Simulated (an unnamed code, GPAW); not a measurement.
# Which magnetic ion is it?

A crystal has the composition CsMCl3, where M is a 3d element. A calculation (PBE+U, spin-orbit coupling in second variation, the unnamed code) gives:

| Quantity | Value |
| --- | --- |
| S | 1 |
| g, averaged over the cell's ions | 2.1521 (mean; the three values lie within 0.0002) |
| moment in its sphere | 1.64 μB |

Q: Name the magnetic ion and its oxidation state.

The crystal is CsNiCl3, space group P6_3/mmc. The spin sits on Ni, with 6 Cl at 2.42 Å round it. With the usual charges of the other elements M must be +2. High-spin ions of that charge with S = 1 are d8 and d2, Ni and Ti; the sign of the g shift picks Ni²⁺ d⁸. Low-spin ions are left aside. The shift is positive: in a shell more than half full the orbital moment adds to the spin.

Measured cost: 72 s on 4 threads of Arm Neoverse V1, shared host (unnamed code, SCF, magnetic anisotropy and fields at the nuclei, PBE+U, spin-polarised, CsNiCl3, 10 atoms, k-mesh 3×3×3, cutoff 420 eV).

[Hosts, paths, dates, database ids (printed as entryN), source tags and the programs' standing remarks are cut or masked in the printed files.]
